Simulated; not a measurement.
# Al (Aluminum, Fm-3m): thermal expansion from first principles

Aim: the lattice, expansion, heat capacity and bulk modulus of Aluminum as it warms.

Experimental results on record:
- volume expansion coefficient 69 1e-6/K and heat capacity C_P per formula unit 24.2 J/mol/K near room temperature (given in “High-Throughput Prediction of Finite-Temperature Properties using the Quasi-Harmonic Approximation”, 2016, arXiv:1603.06924)

Method: DFT PBEsol, scalar-relativistic, plane waves, PAW.

### 1. The starting structure

It takes space group Fm-3m (No. 225, cubic). The conventional cell has a = 4.050 Å, b = 4.050 Å, c = 4.050 Å, α = 90.00°, β = 90.00°, γ = 90.00°. Nearest to Al lie 12 Al at 2.86 Å.

### 2. Probe on a coarse mesh

A cheap single point shows whether the cell is a metal or an insulator and how far it is from rest; that sets the k-mesh and the occupations of what follows.

input.yaml

```yaml
crystal:
  lattice:
    - [0.0, 2.024805, 2.024805]
    - [2.024805, 0.0, 2.024805]
    - [2.024805, 2.024805, 0.0]
  atoms:
    - { symbol: Al, position: [0.0, 0.0, 0.0] }
kpoints:
  mp_grid: { grid: [8, 8, 8] }
hamiltonian:
  xc: pbesol
scf:
  occupations: { method: gaussian, width: 0.1 }
output:
  forces: true
  stress: true
  eigenvalues: true
```

Command:

```bash
dft run input.yaml --threads 4 --pin off --max-ram 16384MiB --backend cpu --events-out ev --progress --plain --runs-dir out
```

Numbers of over 12 decimals in the logs are rounded to 6 here.

Output:

```text
Engine: dft, x86_64-unknown-linux-gnu
Pseudopotentials: kind: paw
Pseudopotential: Al, paw, valence charge 3, recommended cutoff 420 eV (normal), Al.paw
Functional definition: PBEsol
  exchange = pbesol_x
  correlation = pbesol_c
Crystal: 1 atoms, lattice volume = 16.603 Å³
Basis set: ecut = 420 eV, 331 PW (Γ), exchange–correlation on 40×40×40 points (8 copies of the dense FFT grid, shifted against one another)
Bands: 6, of which v1, the nominal top of the filled ones, is band 2 counted from 1 (1 counted from 0)
Symmetry: 48 space group operations
Space group: Fm-3m (ITA 225), of the structure as read, at distance tolerance 2.6e-5 Å
k-points: 29 of 512
Non-local potential: Al, projectors of the file, l = 0: 2, l = 1: 2, l = 2: 1
PAW form: soft (Blöchl's): semilocal exchange-correlation on the pseudo side does not see the compensation charge
PAW frozen core: Al, regenerated for the run's functional, and the local potential with it (the file was generated under x = pbe(κ = 0.804, μ = 0.219515), c = pbe(β = 0.066725))
PAW one-centre angular grid: Al, 110 points (default); XC on 64 Gauss nodes
Initial density: superposition of atomic densities (neutral atoms: chi_scale 0, normalization atom), corrected by the library's trained network
Initial wavefunctions: pseudopotential atomic-orbital guess
Functional: x = pbesol(κ = 0.804, μ = 0.123457), c = pbesol(β = 0.046)
SCF iter   1: F=—  HF=-524.540966 eV  |F-HF|=—  |Δ(HF+E_count)|=         —  Δρ=9.47e-4  dr2=1.14e-4  ethr=1.77e-3  ⟨swp⟩=4.7  Hψ=1502  notcnv=0
preconditioner: auto → none  [insulator: Δε(μ)=0.450 eV  Ē_g=13.141 eV  σ=0.100 eV  W_gap=0.86  n_scr=0 (ndim 8)  ℏωp=15.8 eV  f_vac=0.000  D(μ)=0.62/eV (n_scr^D=0)  ε∞_Penn≈2.4]
SCF iter   2: F=—  HF=-524.540974 eV  |F-HF|=—  |Δ(HF+E_count)|=   7.87e-6  Δρ=4.33e-4  dr2=2.13e-5  ethr=3.80e-6  ⟨swp⟩=1.5  Hψ=422  notcnv=0
SCF iter   3: F=—  HF=-524.540993 eV  |F-HF|=—  |Δ(HF+E_count)|=   1.86e-5  Δρ=2.57e-5  dr2=7.03e-8  ethr=7.10e-7  ⟨swp⟩=1.0  Hψ=160  notcnv=0
iter 4 did not close the SCF: its close was put off for the readings that it lacked (scf_convergence_deferred on its scf_iter line)
SCF iter   4: F=-524.540993 eV  HF=-524.540993 eV  |F-HF|=8.29e-11  |Δ(HF+E_count)|=   1.56e-8  Δρ=1.12e-6  dr2=1.54e-10  ethr=2.34e-9  ⟨swp⟩=1.3  Hψ=168  notcnv=0
iter 5 did not close the SCF: its close was put off for the readings that it lacked (scf_convergence_deferred on its scf_iter line)
SCF iter   5: F=-524.540993 eV  HF=-524.540993 eV  |F-HF|=5.68e-13  |Δ(HF+E_count)|=  5.74e-11  Δρ=6.95e-8  dr2=6.03e-13  ethr=5.13e-12  ⟨swp⟩=2.2  Hψ=204  notcnv=0
SCF iter   6: F=-524.540993 eV  HF=-524.540993 eV  |F-HF|=3.41e-13  |Δ(HF+E_count)|=  1.14e-13  Δρ=3.05e-8  dr2=1.69e-13  ethr=1.00e-12  ⟨swp⟩=2.1  Hψ=608  notcnv=0
SCF 1 converged in 6 iterations: F = -524.540993 eV  dr2 = 1.69e-13
  greatest PAW one-centre occupation: 0.448 electrons in one spin orbital (limit 2), on the Al atom at site 0 (counted from 0), in its partial waves of l = 0
SCF converged after 6 iterations
Free energy (F): -524.540993 eV
Harris-Foulkes:  -524.540993 eV  (|F-HF|=3.41e-13)
Internal energy: -524.537865 eV  (E = F + TS)
E sigma→0 (E₀):  -524.539429 eV
Entropy (-TS):   -0.003128 eV (-3.128 meV/atom)
Fermi energy:    7.877429 eV
--- Per-component energies (eV) ---
  E_band       = 10.264627
  E_kinetic    = 22.752203
  E_local      = 9.654611  (includes V_loc(G=0)·N_el)
  E_nonlocal   = 10.340967
  E_hartree    = 0.106846
  E_xc         = -39.352526
  E_vxc        = -29.095000  (∫ρ·V_xc dr)
  E_paw        = -454.696049  (= ΣΔE_a)
  E_vpaw       = -3.601842  (= ΣTr[D̂ρ^β])
  E_aug_tail   = -0.000003  (compensation charges beyond the density's cutoff)
  E_ewald      = -73.363052
  E_core_change = 0.019139  (= ΣΔE_core)
  E_smearing   = -0.003128  (= −TS)
  E_closure    = 0.000000  (closes the sum)
  Σ components = -524.540993   (vs F -524.540993, Δ=0.00e0)
--- Forces (eV/Å), atoms counted from 1 ---
  atom   1  Al     0.00000000     0.00000000     0.00000000
  max |Σ_I F_I| component: 1.64e-32 eV/Å
--- Stress (GPa, compression-positive) ---
       -1.926065      -0.000000       0.000000
       -0.000000      -1.926065       0.000000
       -0.000000       0.000000      -1.926065
  P = ⅓ Tr σ = -1.9261 GPa (-19.261 kbar)
--- Band table (eV; the first three rows and the last of 29) ---
  k-point 0: bands = ["-3.2580", "20.3021", "20.3021", "20.3021", "21.8156", "21.8156"]
  k-point 1: bands = ["-2.8358", "16.0738", "19.3850", "19.3850", "22.4472", "23.3145"]
  k-point 2: bands = ["-1.5769", "11.2368", "18.6328", "18.6328", "22.0931", "22.4215"]
  k-point 28: bands = ["6.9877", "6.9877", "7.9847", "8.8918", "23.5034", "23.5034"]
```

Wall time 1.4 s (4 threads of Intel Xeon Platinum 8375C at 2.90GHz (Ice Lake), shared host); peak memory 0.3 GiB; 1.6 s of CPU time.

Numbers from this step:

| Item | Value |
| --- | --- |
| pressure | -1.926 GPa |
| volume per atom | 16.60 Å³ |
| gap on the k-mesh | 0 eV |

The start is under -1.9 GPa at this level and looks like a metal on this mesh.

### 3. Finding the static equilibrium

The vibrations must be taken about the equilibrium of this functional, not about the starting cell, so the structure is relaxed.

input.yaml, the sections that differ from step 2:

```yaml
kpoints:
  mp_grid: { grid: [18, 18, 18] }
output:
  forces: true
  stress: true
  eigenvalues: true
  write_density: true
  write_potential: true
  elf: true
  volumetric_format: npy
relax:
  adjacent_minimum: "off"
  f_tol: 0.005
  max_steps: 80
  cell: { stress_tol: 0.05 }
# crystal, hamiltonian, scf: as in step 2
```

Output:

```text
[...]
Crystal: 1 atoms, lattice volume = 16.603 Å³
Basis set: ecut = 420 eV, 331 PW (Γ), exchange–correlation on 40×40×40 points (8 copies of the dense FFT grid, shifted against one another)
Bands: 6, of which v1, the nominal top of the filled ones, is band 2 counted from 1 (1 counted from 0)
Symmetry: 48 space group operations
[...]
k-points: 195 of 5832
[...]
SCF iter   1: F=—  HF=-524.544156 eV  |F-HF|=—  |Δ(HF+E_count)|=         —  Δρ=6.48e-4  dr2=2.64e-5  ethr=1.77e-3  ⟨swp⟩=4.7  Hψ=10047  notcnv=0
[...]
SCF iter   6: F=-524.544188 eV  HF=-524.544188 eV  |F-HF|=1.25e-12  |Δ(HF+E_count)|=  1.13e-11  Δρ=1.44e-7  dr2=3.65e-12  ethr=1.00e-12  ⟨swp⟩=3.9  Hψ=4599  notcnv=0
SCF 1 converged in 6 iterations: F = -524.544188 eV  dr2 = 3.65e-12
[...]
relax step   1: F+E_penalty+E_count = -524.54418785 eV  Δ(F+E_penalty+E_count) = +0.000e0 eV  max|allowed force component| = 0.000e0 eV/Å  Δτ_max = 0.0000 Å  P = -1.956 GPa  Ω = 16.603 Å³  (6 SCF iters, accepted)
Crystal: 1 atoms, lattice volume = 16.126 Å³
[...]
iter 1 solved again at ethr=3.12e-6 eV; its pass at ethr=3.10e-3 eV (dr2=9.36e-5 eV) is discarded
[...]
SCF iter   3: F=-524.546928 eV  HF=-524.546928 eV  |F-HF|=1.77e-9  |Δ(HF+E_count)|=   1.49e-5  Δρ=5.31e-6  dr2=2.82e-9  ethr=3.33e-9  ⟨swp⟩=6.5  Hψ=6872  notcnv=0
SCF 2 converged in 3 iterations: F = -524.546928 eV  dr2 = 2.82e-9
relax step   2: F+E_penalty+E_count = -524.54692766 eV  Δ(F+E_penalty+E_count) = -2.740e-3 eV  max|allowed force component| = 0.000e0 eV/Å  Δτ_max = 0.0000 Å  P = +0.300 GPa  Ω = 16.126 Å³  energy of the carried Pulay correction = +1.910e-4 eV  (3 SCF iters, dr2 threshold 1.00e-7 eV, accepted)
Crystal: 1 atoms, lattice volume = 16.188 Å³
[...]
SCF iter   3: F=-524.546958 eV  HF=-524.546958 eV  |F-HF|=3.17e-11  |Δ(HF+E_count)|=   5.37e-7  Δρ=6.63e-7  dr2=3.55e-11  ethr=3.33e-9  ⟨swp⟩=5.0  Hψ=4196  notcnv=0
SCF 3 converged in 3 iterations: F = -524.546958 eV  dr2 = 3.55e-11
relax step   3: F+E_penalty+E_count = -524.54695782 eV  Δ(F+E_penalty+E_count) = -3.016e-5 eV  max|allowed force component| = 0.000e0 eV/Å  Δτ_max = 0.0000 Å  P = -0.012 GPa  Ω = 16.188 Å³  energy of the carried Pulay correction = +1.659e-4 eV  (3 SCF iters, dr2 threshold 1.00e-7 eV, accepted)
[...]
SCF iter   3: F=-524.546810 eV  HF=-524.546810 eV  |F-HF|=2.16e-12  |Δ(HF+E_count)|=   3.75e-9  Δρ=2.51e-7  dr2=7.06e-12  ethr=1.00e-12  ⟨swp⟩=3.5  Hψ=4665  notcnv=0
SCF 4 converged in 3 iterations: F = -524.546810 eV  dr2 = 7.06e-12
relax step   4: F+E_penalty+E_count = -524.54681039 eV  Δ(F+E_penalty+E_count) = +1.474e-4 eV  max|allowed force component| = 0.000e0 eV/Å  Δτ_max = 0.0000 Å  P = -0.029 GPa  Ω = 16.188 Å³  stress off target by 2.86e-2 GPa  SCF on the basis re-selected at this cell (its energy is not comparable with the rows above)  (3 SCF iters)
basis re-selected at this cell: Δ(F+E_penalty+E_count) = +1.474e-4 eV, ΔP = -0.016 GPa vs the last step (what re-selecting the basis moved, of the pressure what is left beyond the Pulay correction that the steps carried, after the strain that the cell walked since its last selection, with what the two solves' SCF thresholds leave and, on support functions, any second-order correction that the steps lacked; it is no measure of the basis error at this ecutwfc). This SCF's stress stands 2.86e-2 GPa from its target on what of the cell is left free (relax.cell.stress_tol is 5.00e-2 GPa) and its largest allowed force component is 0.00e0 eV/Å (relax.f_tol is 5.00e-3 eV/Å): [rest of the remark cut]
SCF converged after 3 iterations
Free energy (F): -524.546810 eV
[...]
Internal energy: -524.543824 eV  (E = F + TS)
E sigma→0 (E₀):  -524.545317 eV
Entropy (-TS):   -0.002986 eV (-2.986 meV/atom)
Fermi energy:    8.073911 eV
[...]
--- Stress (GPa, compression-positive) ---
       -0.028588       0.000000       0.000000
        0.000000      -0.028588       0.000000
        0.000000       0.000000      -0.028588
  P = ⅓ Tr σ = -0.0286 GPa (-0.286 kbar)
--- Band table (eV; the first three rows and the last of 195) ---
[...]
--- Relaxed structure (3 steps of the walk, 3 accepted, 1 SCFs on fresh bases) ---
  F+E_penalty+E_count = -524.54681039 eV   max|allowed force component| = 0.000e0 eV/Å   (the final SCF, on the basis selected at the relaxed cell)
  cell:  # Å, volume = 16.1878 Å³
    - [0, 2.007794, 2.007794]
    - [2.007794, 0, 2.007794]
    - [2.007794, 2.007794, 0]
  atoms:
    - { symbol: Al, position: [0.0, 0.0, 0.0] }
```

It took 1.5 s on 4 threads; peak memory 0.37 GiB.

Relaxation path:

| step | energy less that of the first step (eV) | largest force component (eV/Å) | pressure (GPa) | volume (Å³) |
| --- | --- | --- | --- | --- |
| 1 | 0.0000 | 0.0000 | -1.96 | 16.60 |
| 2 | -0.0027 | 0.0000 | 0.30 | 16.13 |
| 3 | -0.0028 | 0.0000 | -0.01 | 16.19 |
| 4* | -0.0026 | 0.0000 | -0.03 | 16.19 |

Relaxation steps marked * repeat the geometry before them on a plane-wave basis chosen anew for their cell, so energy and pressure can jump there.

| conventional cell, symmetrised | before | after | change |
| --- | --- | --- | --- |
| a (Å) | 4.050 | 4.016 | -0.8 % |
| b (Å) | 4.050 | 4.016 | -0.8 % |
| c (Å) | 4.050 | 4.016 | -0.8 % |
| volume (Å³/atom) | 16.60 | 16.19 | -2.5 % |

The relaxed structure:

```xyz
1
Lattice="0.0000 2.0078 2.0078 2.0078 0.0000 2.0078 2.0078 2.0078 0.0000" Properties=species:S:1:pos:R:3 pbc="T T T"
Al    0.0000    0.0000    0.0000
```

This step gave:

```yaml
pressure: -0.02859 GPa
volume_per_atom: 16.19 Å³
```

Electrostatic potential energy in the ac plane of the conventional cell at fractional y = 0.000, with atoms of Al within 0.2 Å of it. With pseudopotentials it is smooth inside the atoms' cores, unlike the true potential.

Ten even steps from '0' (-10 eV) to '9' (10 eV), each cell a mean:
```
52037999986104
10158999987300
12478877888631
66787533467876
88874100026888
99862023104899
99861156303799
99861045203799
99873001015899
78886311247887
34678766678753
00268888887410
31048999986202
63037999986115
```
Columns run along a (4.0 Å; values clipped at the 3rd and 97th percentile), rows up along c (4.0 Å), edges of the conventional cell, whose origin can differ from the input's. Atoms in or near the plane, at fractional coordinates: Al at (0.00, 0.00), Al at (0.50, 0.50).

Valence density in the ac plane of the conventional cell at fractional y = 0.000, with atoms of Al within 0.2 Å of it. It is the smooth field of the valence electrons, not physical close to the nuclei.

Ten even steps from '0' (0.07 e/Å³) to '9' (0.21 e/Å³), each cell a mean:
```
01597543468840
35898655578974
78998877789998
88899998999988
66789855699876
45688511269754
34687300158753
34688400159754
55789743589865
77899987899887
89999888889999
56998766678985
12697544568851
01587533468730
```
Columns run along a (4.0 Å), rows up along c (4.0 Å), edges of the conventional cell, whose origin can differ from the input's. Atoms in or near the plane, at fractional coordinates: Al at (0.00, 0.00), Al at (0.50, 0.50).

ELF in the ac plane of the conventional cell at fractional y = 0.000, with atoms of Al within 0.2 Å of it. It is the smooth field of the valence electrons, not physical close to the nuclei.

Values, 14 rows by 14 columns, each cell a mean:
```
0.11 0.07 0.24 0.49 0.47 0.36 0.27 0.25 0.30 0.40 0.51 0.40 0.15 0.09
0.10 0.20 0.44 0.58 0.52 0.42 0.36 0.34 0.38 0.46 0.55 0.54 0.34 0.15
0.36 0.47 0.59 0.61 0.57 0.52 0.47 0.45 0.49 0.54 0.60 0.61 0.54 0.40
0.49 0.53 0.57 0.60 0.61 0.58 0.49 0.45 0.52 0.60 0.62 0.60 0.55 0.51
0.39 0.42 0.49 0.57 0.59 0.44 0.24 0.19 0.31 0.51 0.60 0.54 0.46 0.40
0.28 0.33 0.42 0.53 0.47 0.20 0.07 0.08 0.11 0.31 0.52 0.49 0.38 0.30
0.23 0.28 0.39 0.49 0.36 0.10 0.11 0.18 0.08 0.19 0.45 0.45 0.34 0.25
0.25 0.30 0.40 0.51 0.40 0.15 0.09 0.11 0.07 0.24 0.49 0.47 0.36 0.27
0.34 0.38 0.46 0.55 0.54 0.34 0.15 0.10 0.20 0.44 0.58 0.52 0.42 0.36
0.45 0.49 0.54 0.60 0.61 0.54 0.40 0.36 0.47 0.59 0.61 0.57 0.52 0.47
0.45 0.52 0.60 0.62 0.60 0.55 0.51 0.49 0.53 0.57 0.60 0.61 0.58 0.49
0.19 0.31 0.51 0.60 0.54 0.46 0.40 0.39 0.42 0.49 0.57 0.59 0.44 0.24
0.08 0.11 0.31 0.52 0.49 0.38 0.30 0.28 0.33 0.42 0.53 0.47 0.20 0.07
0.18 0.08 0.19 0.45 0.45 0.34 0.25 0.23 0.28 0.39 0.49 0.36 0.10 0.11
```
Columns run along a (4.0 Å), rows up along c (4.0 Å), edges of the conventional cell, whose origin can differ from the input's. Atoms in or near the plane, at fractional coordinates: Al at (0.00, 0.00), Al at (0.50, 0.50).

The relaxation ends with a pressure of -0.03 GPa.

### 4. Relaxing to small residual forces and stress

The thresholds are tightened for a last relaxation ahead of the phonons, and where mesh or smearing change with them the cell follows.

input.yaml

```yaml
crystal:
  lattice:
    - [0.0, 2.0077938078, 2.0077938078]
    - [2.0077938078, 0.0, 2.0077938078]
    - [2.0077938078, 2.0077938078, 0.0]
  atoms:
    - { symbol: Al, position: [0.0, 0.0, 0.0] }
kpoints:
  mp_grid: { grid: [20, 20, 20] }
hamiltonian:
  xc: pbesol
scf:
  occupations: { method: methfessel_paxton, width: 0.2 }
output:
  forces: true
  stress: true
  eigenvalues: true
relax:
  adjacent_minimum: "off"
  f_tol: 0.001
  max_steps: 60
  cell: { stress_tol: 0.01 }
```

Output:

```text
[...]
Crystal: 1 atoms, lattice volume = 16.188 Å³
Basis set: ecut = 420 eV, 331 PW (Γ), exchange–correlation on 40×40×40 points (8 copies of the dense FFT grid, shifted against one another)
Bands: 6, of which v1, the nominal top of the filled ones, is band 2 counted from 1 (1 counted from 0)
Symmetry: 48 space group operations
[...]
k-points: 256 of 8000
[...]
0.000000       0.007680       0.000000
        0.000000       0.000000       0.007680
  P = ⅓ Tr σ = 0.0077 GPa (0.077 kbar)
--- Band table (eV; the first three rows and the last of 256) ---
[...]
--- Relaxed structure (2 steps of the walk, 2 accepted, 1 SCFs on fresh bases) ---
[...]
cell:  # Å, volume = 16.1662 Å³
    - [0, 2.006900, 2.006900]
    - [2.006900, 0, 2.006900]
    - [2.006900, 2.006900, 0]
  atoms:
    - { symbol: Al, position: [0.0, 0.0, 0.0] }
[key lines of the parts left out:]
SCF converged after 4 iterations
Free energy (F): -524.547776 eV
Fermi energy:    8.144352 eV
```

Elapsed: 1.4 s, on 4 threads; peak memory 0.38 GiB.

Little changed from the start: no atom moved by 0.005 Å and no cell edge by 0.1 %.

Numbers from this step:

* pressure: 0.007680 GPa
* volume per atom: 16.17 Å³

The residual pressure is 0.0077 GPa, small enough for phonons.

[end of part 1 of 4]

[Logs are printed without paths, hosts, clocks, repeated set-up lines and the standing remarks that a program may print on its own settings, such as how far it seeks lower states.]

[Hosts, paths, dates, database ids (printed as entryN), source tags and the programs' standing remarks are cut or masked in the printed files.]

[A step with changed settings may run another functional than the one named; its input shows which.]
